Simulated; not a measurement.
# Optical response of a layer of CdHSCl (model structure)

Wanted: the polarisability per area and the absorbance of a CdHSCl (model structure) sheet. The structure is a model built here, which may or may not match a known phase. The cell given below was relaxed beforehand with the program.

Main program and level: unnamed code; DFT, PBE, plane-wave PAW, default files, scalar-relativistic, independent-particle optical response without local fields.

## Step 1: Set-up

The cell holds 4 atoms: 1 Cd, 1 Cl, 1 S and 1 H. Its edges and angles: a = 4.091 Å, b = 4.091 Å, c = 31.394 Å, α = 90.0°, β = 90.0°, γ = 60.0°. All O replaced by S in a single layer of CdHClO. Vacuum lies along c.

## Step 2: Ground state and bands

The self-consistent density comes first; it also tells whether there is a gap, which decides the occupations and the need for a Drude term.

This step: DFT, PBE, plane-wave PAW, default files, scalar-relativistic, ground state.

Contents of input.yaml:

```yaml
crystal:
  lattice:
    - [4.0905983873, 0.0, 0.0]
    - [2.0452991936, 3.5425621201, 0.0]
    - [0.0, 0.0, 31.3942088493]
  atoms:
    - { symbol: Cd, position: [0.0, 0.0, 0.2969849779] }
    - { symbol: Cl, position: [0.3333333333, 0.3333333333, 0.2521567486] }
    - { symbol: S, position: [0.6666666667, 0.6666666667, 0.3365118292] }
    - { symbol: H, position: [0.6666666667, 0.6666666667, 0.3795990487] }
  periodic: [true, true, false]
kpoints:
  mp_grid: { grid: [8, 8, 1] }
  band_path:
    path:
      - [0.0, 0.0, 0.0]
      - [0.0, -0.5, 0.0]
      - [0.33333333, -0.33333333, 0.0]
      - [0.0, 0.0, 0.0]
    npoints: 20
scf:
  occupations: { method: fermi_dirac, width: 0.05 }
  n_extra_bands: 8
hamiltonian:
  xc: pbe
  pseudopotentials: { kind: paw }
output:
  forces: true
  stress: true
  populations: true
  write_bands: true
```

Started as:

```sh
$ dft run input.yaml --threads 4 --pin off --max-ram 8192MiB --backend cpu --events-out ev --progress --plain --runs-dir out
```

Numbers of over 12 decimals in the logs are rounded to 6 here.

What it wrote:

```text
scf.n_extra_bands = 8 over 17 filled bands (N_el = 34.0): the run solves 25 bands
Engine: dft, aarch64-unknown-linux-gnu
Pseudopotentials: kind: paw
Pseudopotential: Cd, paw, valence charge 20, recommended cutoff 420 eV (normal), Cd.paw
Pseudopotential: Cl, paw, valence charge 7, recommended cutoff 420 eV (normal), Cl.paw
Pseudopotential: S, paw, valence charge 6, recommended cutoff 420 eV (normal), S.paw
Pseudopotential: H, paw, valence charge 1, recommended cutoff 420 eV (normal), H.paw
Functional definition: PBE
  parameter kappa = 0.804
  parameter beta = 0.066725
  exchange = pbe_x(kappa = kappa, mu = beta*pi^2/3)
  correlation = pbe_c(beta = beta)
Crystal: 4 atoms, lattice volume = 454.940 Å³
Basis set: ecut = 420 eV, 8841 PW (Γ), exchange–correlation on 60×60×432 points (8 copies of the dense FFT grid, shifted against one another)
Bands: 25, of which v1, the nominal top of the filled ones, is band 17 counted from 1 (16 counted from 0)
Symmetry: 6 space group operations
Space group: P3m1 (ITA 156), of the structure as read, at distance tolerance 7.7e-5 Å
k-points: 10 of 64 (time reversal used)
Non-local potential: Cd, projectors of the file, l = 0: 3, l = 1: 2, l = 2: 2, l = 3: 1
Non-local potential: Cl, projectors of the file, l = 0: 2, l = 1: 2, l = 2: 2
Non-local potential: S, projectors of the file, l = 0: 2, l = 1: 2, l = 2: 2
Non-local potential: H, projectors of the file, l = 0: 2, l = 1: 1
PAW form: soft (Blöchl's): semilocal exchange-correlation on the pseudo side does not see the compensation charge
PAW one-centre angular grid: Cd, 590 points (default); XC on 64 Gauss nodes
PAW one-centre angular grid: Cl, 110 points (default); XC on 64 Gauss nodes
PAW one-centre angular grid: S, 110 points (default); XC on 64 Gauss nodes
PAW one-centre angular grid: H, 110 points (default); XC on 64 Gauss nodes
Initial density: superposition of atomic densities (neutral atoms: chi_scale 0, normalization atom), corrected by the library's trained network
Initial wavefunctions: pseudopotential atomic-orbital guess
Functional: x = pbe(κ = 0.804, μ = 0.219515), c = pbe(β = 0.066725)
SCF iter   1: F=—  HF=-10254.130255 eV  |F-HF|=—  |Δ(HF+E_count)|=         —  Δρ=8.87e-4  dr2=1.77e-2  ethr=1.77e-3  ⟨swp⟩=12.0  Hψ=1871  notcnv=0  defer=8
preconditioner: auto → none  [insulator: Δε(μ)=2.887 eV  Ē_g=12.156 eV  σ=0.050 eV  W_gap=1.00  n_scr=16 (ndim 8)  ℏωp=8.9 eV  f_vac=0.796  D(μ)=0.00/eV (n_scr^D=0)  ε∞_Penn≈1.5]
SCF iter   2: F=—  HF=-10254.134924 eV  |F-HF|=—  |Δ(HF+E_count)|=   4.67e-3  Δρ=9.18e-4  dr2=2.35e-2  ethr=5.21e-5  ⟨swp⟩=4.2  Hψ=691  notcnv=0  defer=37
SCF iter   3: F=—  HF=-10254.130692 eV  |F-HF|=—  |Δ(HF+E_count)|=   4.23e-3  Δρ=3.04e-4  dr2=1.44e-3  ethr=5.21e-5  ⟨swp⟩=2.6  Hψ=343  notcnv=0  defer=37
SCF iter   4: F=—  HF=-10254.131132 eV  |F-HF|=—  |Δ(HF+E_count)|=   4.40e-4  Δρ=1.87e-4  dr2=2.89e-4  ethr=4.23e-6  ⟨swp⟩=2.7  Hψ=397  notcnv=0  defer=37
SCF iter   5: F=—  HF=-10254.131110 eV  |F-HF|=—  |Δ(HF+E_count)|=   2.14e-5  Δρ=5.62e-5  dr2=1.89e-5  ethr=8.51e-7  ⟨swp⟩=3.1  Hψ=424  notcnv=0  defer=37
SCF iter   6: F=—  HF=-10254.131197 eV  |F-HF|=—  |Δ(HF+E_count)|=   8.68e-5  Δρ=1.30e-5  dr2=1.10e-6  ethr=5.55e-8  ⟨swp⟩=2.6  Hψ=440  notcnv=0  defer=37
SCF iter   7: F=—  HF=-10254.131198 eV  |F-HF|=—  |Δ(HF+E_count)|=   1.14e-6  Δρ=4.49e-6  dr2=1.60e-7  ethr=3.23e-9  ⟨swp⟩=2.8  Hψ=398  notcnv=0  defer=37
SCF iter   8: F=-10254.131198 eV  HF=-10254.131198 eV  |F-HF|=2.91e-11  |Δ(HF+E_count)|=   5.53e-9  Δρ=1.31e-6  dr2=9.77e-9  ethr=2.94e-10  ⟨swp⟩=24.8  Hψ=1889  notcnv=0
SCF 1 converged in 8 iterations: F = -10254.131198 eV  dr2 = 9.77e-9
  greatest PAW one-centre occupation: 1.000 electrons in one spin orbital (limit 2), on the Cd atom at site 0 (counted from 0), in its partial waves of l = 0
NSCF: frozen V_eff on 61 k-points
SCF converged after 8 iterations
Free energy (F): -10254.131198 eV
Harris-Foulkes:  -10254.131198 eV  (|F-HF|=2.91e-11)
Internal energy: -10254.131198 eV  (E = F + TS)
E sigma→0 (E₀):  -10254.131198 eV
Fermi energy:    -4.762232 eV
--- Per-component energies (eV) ---
  E_band       = -927.226424
  E_kinetic    = 784.533628
  E_local      = -52178.817648  (includes V_loc(G=0)·N_el)
  E_nonlocal   = 93.592755
  E_hartree    = 25679.435673
  E_xc         = -388.336545
  E_vxc        = -440.432964  (∫ρ·V_xc dr)
  E_paw        = -5344.896828  (= ΣΔE_a)
  E_vpaw       = -544.976230  (= ΣTr[D̂ρ^β])
  E_aug_tail   = -0.001076  (compensation charges beyond the density's cutoff)
  E_ewald      = 21100.358843
  E_smearing   = -0.000000  (= −TS)
  E_closure    = -0.000000  (closes the sum)
  Σ components = -10254.131198   (vs F -10254.131198, Δ=0.00e0)
--- Forces (eV/Å), atoms counted from 1 ---
  atom   1  Cd    -0.00000000    -0.00000000    -0.00180922
  atom   2  Cl    -0.00000000    -0.00000000    -0.00081207
  atom   3  S      0.00000000     0.00000000     0.00789210
  atom   4  H      0.00000000     0.00000000    -0.00521389
  max |Σ_I F_I| component: 5.69e-5 eV/Å
--- 2D stress c σ (N/m, compression-positive) ---
        0.013470       0.000000       0.000000
        0.000000       0.013470       0.000000
        0.000000       0.000000       0.000000
  P = ½ c Tr σ = 0.0135 N/m
--- Band table (eV; the first three rows and the last of 10) ---
  k-point 0: bands = [... 13 lower, -7.2379, -7.2379, -6.2160, -6.2160, -3.4142, -1.7650 (-1.7653°), -1.6683 (-1.6693°), -0.8069, ... 4 higher]
  k-point 1: bands = [... 13 lower, -7.4876, -7.3530, -6.5775, -6.2425, -3.0209 (-3.0209°), -1.6095 (-1.6101°), -1.2721 (-1.2722°), -0.6492, ... 4 higher]
  k-point 2: bands = [... 13 lower, -7.7468, -7.6311, -7.0708, -6.2900, -2.3788 (-2.3788°), -1.5227 (-1.5227°), -0.5219 (-0.5327°), -0.1356, ... 4 higher]
  k-point 9: bands = [... 13 lower, -8.4747, -7.9616, -7.5417, -6.5836, -1.7101, -0.8640, 0.7707 (0.7707°), 1.2313 (1.2313°), ... 4 higher]
  ° read free of the cell's end (the report's vacuum.weakly_bound_levels)
--- Löwdin populations: 4 sites ---
  site symbol       q [e]
     0     Cd     18.6830
     1     Cl      7.5971
     2      S      6.6251
     3      H      0.8502
  spilling = 0.007194 (of n_electrons = 34.000000)
```

Elapsed: 12 s, on 4 threads of Arm Neoverse V2, shared host; peak memory 0.86 GiB.

The column dr2 measures how far the density is from self-consistency, as an energy; F and HF (Harris–Foulkes) agree once it is small.

Numbers from this step:

| Quantity | Value |
| --- | --- |
| free energy | -10254.1312 eV |
| Fermi energy | -4.762 eV |
| gap by band count | 2.802 eV |
| electrons | 34 |
| symmetry operations | 6 |
| gap on the k-mesh | 2.802 eV |
| gap on the path | 2.802 eV |
| least direct gap on the path | 2.802 eV |

There is a gap, 2.80 eV on the path, so no carriers' term is needed. The cell is left with forces up to 0.01 eV/Å after its relaxation.

Electronic bands along the path, in eV, zero at the Fermi level; v1 is the highest filled band, c1 the lowest empty one:

```tsv
point	v4	v3	v2	v1	c1	c2	c3	c4
Γ	-2.48	-2.48	-1.45	-1.45	1.35	3.00	3.09	3.96
halfway	-2.98	-2.87	-2.31	-1.53	2.38	3.24	4.24	4.63
M	-3.64	-3.26	-2.36	-1.57	2.45	3.69	4.92	5.59
halfway	-3.68	-3.29	-2.52	-1.77	2.82	3.83	5.33	5.90
K	-3.71	-3.11	-2.96	-1.83	3.13	3.93	5.60	5.97
halfway	-3.40	-2.77	-2.30	-1.71	2.61	3.36	4.54	4.87
Γ	-2.48	-2.48	-1.45	-1.45	1.35	3.00	3.09	3.96
```

## Step 3: Spectrum

The spectrum is a sum over vertical transitions between filled and empty bands at the fixed density, so many empty bands are needed.

This step: DFT, PBE, plane-wave PAW, default files, scalar-relativistic, independent-particle optical response without local fields.

input.yaml, the sections that differ from step 2:

```yaml
kpoints:
  mp_grid: { grid: [8, 8, 1] }
scf:
  occupations: { method: fixed }
output:
  optics:
    e_range: [0, 15]
    de: 0.05
    sigma: 0.05
    nscf_kmesh: { grid: [15, 15, 1] }
    bands: { spectra_wanted_up_to: 15 }
# crystal, hamiltonian: as in step 2
```

What it wrote:

```text
[...]
Crystal: 4 atoms, lattice volume = 454.940 Å³
Basis set: ecut = 420 eV, 8841 PW (Γ)
Bands: 21, of which v1, the nominal top of the filled ones, is band 17 counted from 1 (16 counted from 0)
[... 1 set-up line left out ...]
[...]
k-points: 10 of 64 (time reversal used)
[...]
SCF iter   1: F=—  HF=-10254.131671 eV  |F-HF|=—  |Δ(HF+E_count)|=         —  Δρ=9.12e-4  dr2=1.89e-2  ethr=1.77e-3  ⟨swp⟩=6.6  Hψ=1087  notcnv=0  defer=20
[...]
SCF iter  11: F=-10254.131247 eV  HF=-10254.131247 eV  |F-HF|=1.82e-12  |Δ(HF+E_count)|=  9.46e-11  Δρ=3.06e-8  dr2=4.02e-12  ethr=1.00e-12  ⟨swp⟩=14.3  Hψ=1451  notcnv=0
SCF 1 converged in 11 iterations: F = -10254.131247 eV  dr2 = 4.02e-12
[...]
NSCF: frozen V_eff on 27 k-points
[...]
output.optics: what the bands over the 85 summed would add to eps1, eps2 and the energy-loss function is held between a lower and an upper bound (6 Lanczos steps). eps1, eps2 and their loss function (loss_summed_bands) are given on every row as the summed bands alone make them. Along an axis, on a row where the two bounds hold the loss function to about 1 % of the greater of itself and 0.5 % of |1/eps|, its cell (loss_completed) is given, with the completed eps1 and eps2 that it is formed of (a cell that is left empty reads nan in the table and null in the record). The two bounds hold it so along every axis on all 301 rows up to 15.000 eV. [rest of the remark cut]
SCF converged after 11 iterations
Free energy (F): -10254.131247 eV
[...]
Internal energy: -10254.131247 eV  (E = F + TS)
E sigma→0 (E₀):  -10254.131247 eV
Fermi energy:    -6.216004 eV
[...]
--- Band table (eV; the first three rows and the last of 10) ---
  k-point 0: bands = [... 13 lower, -7.2379, -7.2379, -6.2160, -6.2160, -3.4140, -1.7653 (-1.7658°), -1.6694, -0.8634]
  k-point 1: bands = [... 13 lower, -7.4875, -7.3530, -6.5775, -6.2425, -3.0207 (-3.0207°), -1.6098 (-1.6106°), -1.2723, -0.7052]
  k-point 2: bands = [... 13 lower, -7.7468, -7.6311, -7.0708, -6.2901, -2.3786 (-2.3786°), -1.5218 (-1.5218°), -0.5264, -0.1834]
  k-point 9: bands = [... 13 lower, -8.4747, -7.9617, -7.5417, -6.5837, -1.7101, -0.8636, 0.7711, 1.2316]
  ° read free of the cell's end (the report's vacuum.weakly_bound_levels)
```

It took 96 s on 4 threads; peak memory 1.6 GiB; 6.1 min of CPU time.

Numbers from this step:

- static polarisability along x: 1.623 Å
- onset (0.5 % absorbance, or the direct gap if higher): 2.812 eV
- strongest absorbance peak: 5.712 eV
- peak absorbance: 16.85 %
- least direct gap on the mesh: 2.802 eV
- bands summed: 85
- spectra valid up to: 20.41 eV
- program's estimate of the k-sum error in Im epsilon: 0.09 %
- electrons in the f-sum: 15.85

The absorbance of the free sheet, E ∥ x or y has structure finer than the step of the table below, so its rows give means over 0.5 eV, whole bins alone (the curve runs from 0 to 15 eV). Peaks (eV: height): 5.70: 16.7, 6.50: 12.6, 7.10: 9.46, 7.60: 9.63, 8.90: 11.1, 10.10: 9.77, 10.90: 9.94.

The absorbance of the free sheet, E ∥ x or y by photon energy; means over each step:

photon energy (eV), absorbance of the free sheet, E ∥ x or y (%) and a bar from the least value:
```
      2.0        0.0 
      2.5        0.0 
      3.0        0.7 ##
      3.5        0.7 ##
      4.0        2.9 #########
      4.5        3.7 ###########
      5.0        6.0 ##################
      5.5        9.2 ############################
      6.0        9.9 ##############################
      6.5        9.9 ##############################
      7.0        7.8 ########################
      7.5        7.8 ########################
      8.0        7.6 #######################
      8.5        8.2 #########################
      9.0        8.0 ########################
      9.5        8.1 ########################
     10.0        7.2 ######################
     10.5        7.8 ########################
     11.0        7.7 #######################
     11.5        7.0 #####################
     12.0        6.6 ####################
     12.5        5.9 ##################
     13.0        6.5 ####################
     13.5        6.2 ###################
     14.0        4.9 ###############
     14.5        4.7 ##############
```

The Im polarisability per area, E ∥ x or y has structure finer than the step of the table below, so its rows give means over 0.5 eV, whole bins alone (the curve runs from 0 to 15 eV). Peaks (eV: height): 4.10: 1.79, 5.70: 5.58, 6.50: 3.51, 7.10: 2.32, 7.60: 2.21, 8.90: 2.21, 10.10: 1.69.

The Im polarisability per area, E ∥ x or y by photon energy; means over each step:

```tsv
photon energy (eV)	Im polarisability per area, E ∥ x or y (Å)
2.0	0
2.5	0.00181
3.0	0.367
3.5	0.310
4.0	1.17
4.5	1.35
5.0	1.99
5.5	2.92
6.0	2.91
6.5	2.66
7.0	1.91
7.5	1.78
8.0	1.62
8.5	1.65
9.0	1.52
9.5	1.46
10.0	1.23
10.5	1.27
11.0	1.20
11.5	1.03
12.0	0.927
12.5	0.794
13.0	0.846
13.5	0.778
14.0	0.585
14.5	0.529
```

The Re polarisability per area, E ∥ x or y by photon energy:

```tsv
photon energy (eV)	Re polarisability per area, E ∥ x or y (Å)
0.0	1.62
0.5	1.63
1.0	1.67
1.5	1.73
2.0	1.84
2.5	2.05
3.0	2.17
3.5	2.37
4.0	3.07
4.5	2.76
5.0	2.24
5.5	2.81
6.0	0.535
6.5	0.251
7.0	0.474
7.5	0.425
8.0	-1.5e-4
8.5	0.0814
9.0	-0.659
9.5	-0.243
10.0	0.145
10.5	-0.445
11.0	-0.702
11.5	-0.652
12.0	-0.567
12.5	-0.418
13.0	-0.242
13.5	-0.679
14.0	-0.580
14.5	-0.441
15.0	-0.342
```

## Step 4: Static response with local fields

Perturbation theory gives the static response with local fields and the functional's kernel, and it needs no empty bands.

This step: DFT, PBE, plane-wave PAW, default files, scalar-relativistic, static field response by perturbation theory with local fields.

Edit input.yaml of step 3 so:

```diff
@@ -18,8 +18,2 @@
   pseudopotentials: { kind: paw }
-output:
-  optics:
-    e_range: [0, 15]
-    de: 0.05
-    sigma: 0.05
-    nscf_kmesh: { grid: [15, 15, 1] }
-    bands: { spectra_wanted_up_to: 15 }
+dielectric: {}
```

What it wrote:

```text
[...]
Crystal: 4 atoms, lattice volume = 454.940 Å³
Basis set: ecut = 420 eV, 8841 PW (Γ), exchange–correlation on 60×60×432 points (8 copies of the dense FFT grid, shifted against one another)
Bands: 21, of which v1, the nominal top of the filled ones, is band 17 counted from 1 (16 counted from 0)
[... 1 set-up line left out ...]
k-points: 21 of 64 (irreducible under 2 space group operations, time reversal used)
[...]
SCF iter   1: F=—  HF=-10254.131431 eV  |F-HF|=—  |Δ(HF+E_count)|=         —  Δρ=9.11e-4  dr2=1.89e-2  ethr=1.77e-3  ⟨swp⟩=6.6  Hψ=2284  notcnv=0  defer=42
[...]
SCF iter  10: F=-10254.131198 eV  HF=-10254.131198 eV  |F-HF|=1.82e-10  |Δ(HF+E_count)|=   1.87e-9  Δρ=1.37e-7  dr2=6.61e-11  ethr=1.00e-12  ⟨swp⟩=14.2  Hψ=3318  notcnv=0
SCF 1 converged in 10 iterations: F = -10254.131198 eV  dr2 = 6.61e-11
[...]
DFPT response loops at Γ: preconditioner auto → none (the input reference at scf.mixing.eps_inf says where Resta's filter doesn't serve); β = 0.50; Broyden in place of MSR1
── the response to a field inside a basis, on 8×8×1 k-points: an SCF that follows is theirs, and a resumed run solves both again ──
Bands: 18, of which v1, the nominal top of the filled ones, is band 17 counted from 1 (16 counted from 0)
k-points: 20 of 64 (irreducible under 2 space group operations, time reversal used)
[...]
Eigensolver: Dense (20 Hₖ)
SCF iter   1: F=—  HF=-10254.124546 eV  |F-HF|=—  |Δ(HF+E_count)|=         —  Δρ=9.06e-5  dr2=6.44e-6  ethr=1.00e-1
[...]
SCF iter   4: F=-10254.124556 eV  HF=-10254.124556 eV  |F-HF|=9.92e-9  |Δ(HF+E_count)|=   1.79e-7  Δρ=1.74e-6  dr2=1.95e-8  ethr=1.71e-9
SCF 1 converged in 4 iterations: F = -10254.124556 eV  dr2 = 1.95e-8
[...]
SCF converged after 10 iterations
Free energy (F): -10254.131198 eV
[...]
Internal energy: -10254.131198 eV  (E = F + TS)
E sigma→0 (E₀):  -10254.131198 eV
Fermi energy:    -6.216058 eV
[...]
--- Band table (eV; the first three rows and the last of 21) ---
  k-point 0: bands = [... 13 lower, -7.2379, -7.2379, -6.2161, -6.2161, -3.4142, -1.7649 (-1.7653°), -1.6683, -0.8075]
  k-point 1: bands = [... 13 lower, -7.4876, -7.3530, -6.5776, -6.2425, -3.0209 (-3.0209°), -1.6093 (-1.6100°), -1.2722, -0.6498]
  k-point 2: bands = [... 13 lower, -7.7469, -7.6311, -7.0708, -6.2901, -2.3788 (-2.3788°), -1.5226 (-1.5227°), -0.5220, -0.1361]
  k-point 20: bands = [... 13 lower, -8.5054, -7.7724, -7.4181, -6.5764, -1.7929, -1.0215, 0.4551, 1.2197]
  ° read free of the cell's end (the report's vacuum.weakly_bound_levels)
--- Dielectric response (ions clamped): 3 representative field directions + reference, inside a basis on a mesh of 64 k-points (Σ response iterations 18) ---
  ε∞ (high-frequency dielectric tensor):
        1.598680     0.000000     0.000000
        0.000000     1.598680    -0.000000
        0.000000    -0.000000     1.134406
  α∞ (the layer's polarisability for a field applied outside it; Å, Gaussian; ε∞ is over the cell's 31.394 Å):
        1.495665     0.000000     0.000000
        0.000000     1.495665    -0.000000
        0.000000    -0.000000     0.335783
  Born effective charges Z* (e; rows j = field, columns β = displacement):
    site 0:
         2.72511    0.00000   -0.00000
         0.00000    2.72511   -0.00000
        -0.00000   -0.00000    0.47486
    site 1:
        -1.43552   -0.00000   -0.00000
        -0.00000   -1.43552    0.00000
         0.00000    0.00000   -0.25957
    site 2:
        -1.17714   -0.00000   -0.00000
        -0.00000   -1.17714    0.00000
         0.00000    0.00000   -0.20374
    site 3:
        -0.11245    0.00000    0.00000
         0.00000   -0.11245    0.00000
         0.00000    0.00000   -0.01155
  Z* charge neutrality: 2.663e-3 e pre-enforcement
  solved inside a basis spanned on kpoints, on 8×8×1 k-points, its susceptibility summed on 12×12×1: ε∞ is read to err by 2.2e-3, Z* by 2.2e-2 e (field_mesh: kpoints solves on kpoints); Z* is corrected for what the basis lacks
```

It took 51 s on 4 threads; peak memory 1.5 GiB; 3.1 min of CPU time.

Numbers from this step:

```
static polarisability along x : 1.496 Å
```

Polarisability per area with local fields (Å):

```
1.50 0.00 0.00
0.00 1.50 0.00
0.00 0.00 0.34
```

Diagonal elements. Born, by row:

```tsv
atom	Z*xx (e)	Z*yy (e)	Z*zz (e)
Cd1	2.725	2.725	0.475
Cl2	-1.436	-1.436	-0.26
S3	-1.177	-1.177	-0.204
H4	-0.112	-0.112	-0.012
```

The principal values of the polarisability per area with local fields are 0.34, 1.50 and 1.50 Å.

## Step 5: Summary of results

- gap on the path: 2.80 eV
- least direct gap on the path: 2.80 eV
- static polarisability along x: 1.62 Å
- onset (0.5 % absorbance, or the direct gap if higher): 2.81 eV
- strongest absorbance peak: 5.71 eV
- peak absorbance: 16.8 %
- static polarisability along x (static response with local fields): 1.50 Å

In words: At this level (PBE, independent particles) the CdHSCl sheet has a static in-plane polarisability of 1.62 Å (1.50 Å with local fields) and absorbs 0.0 % of green light at normal incidence. The gap on the path is direct, 2.80 eV. In the base run the highest peak of the absorbance is 16.8 % of normally incident light, at 5.71 eV (E ∥ x, up to 15 eV). With local fields and the functional's kernel the static response is 1.50 against 1.62 for independent particles (-8 %). In the base spectrum excitons and phonon-assisted transitions are missing, and so are local fields; PBE gaps are as a rule too small, which pulls the onset down and the polarisability up. In the base run ε includes the program's bounded estimate of what the bands above those summed add. In the base run the cell is 31.4 Å high, and the in-plane polarisability is (ε − 1) times that height over 4π; a run in another cell uses its own height.

[Logs are printed without paths, hosts, clocks, repeated set-up lines and the standing remarks that a program may print on its own settings, such as how far it seeks lower states.]

[Hosts, paths, dates, database ids (printed as entryN), source tags and the programs' standing remarks are cut or masked in the printed files.]
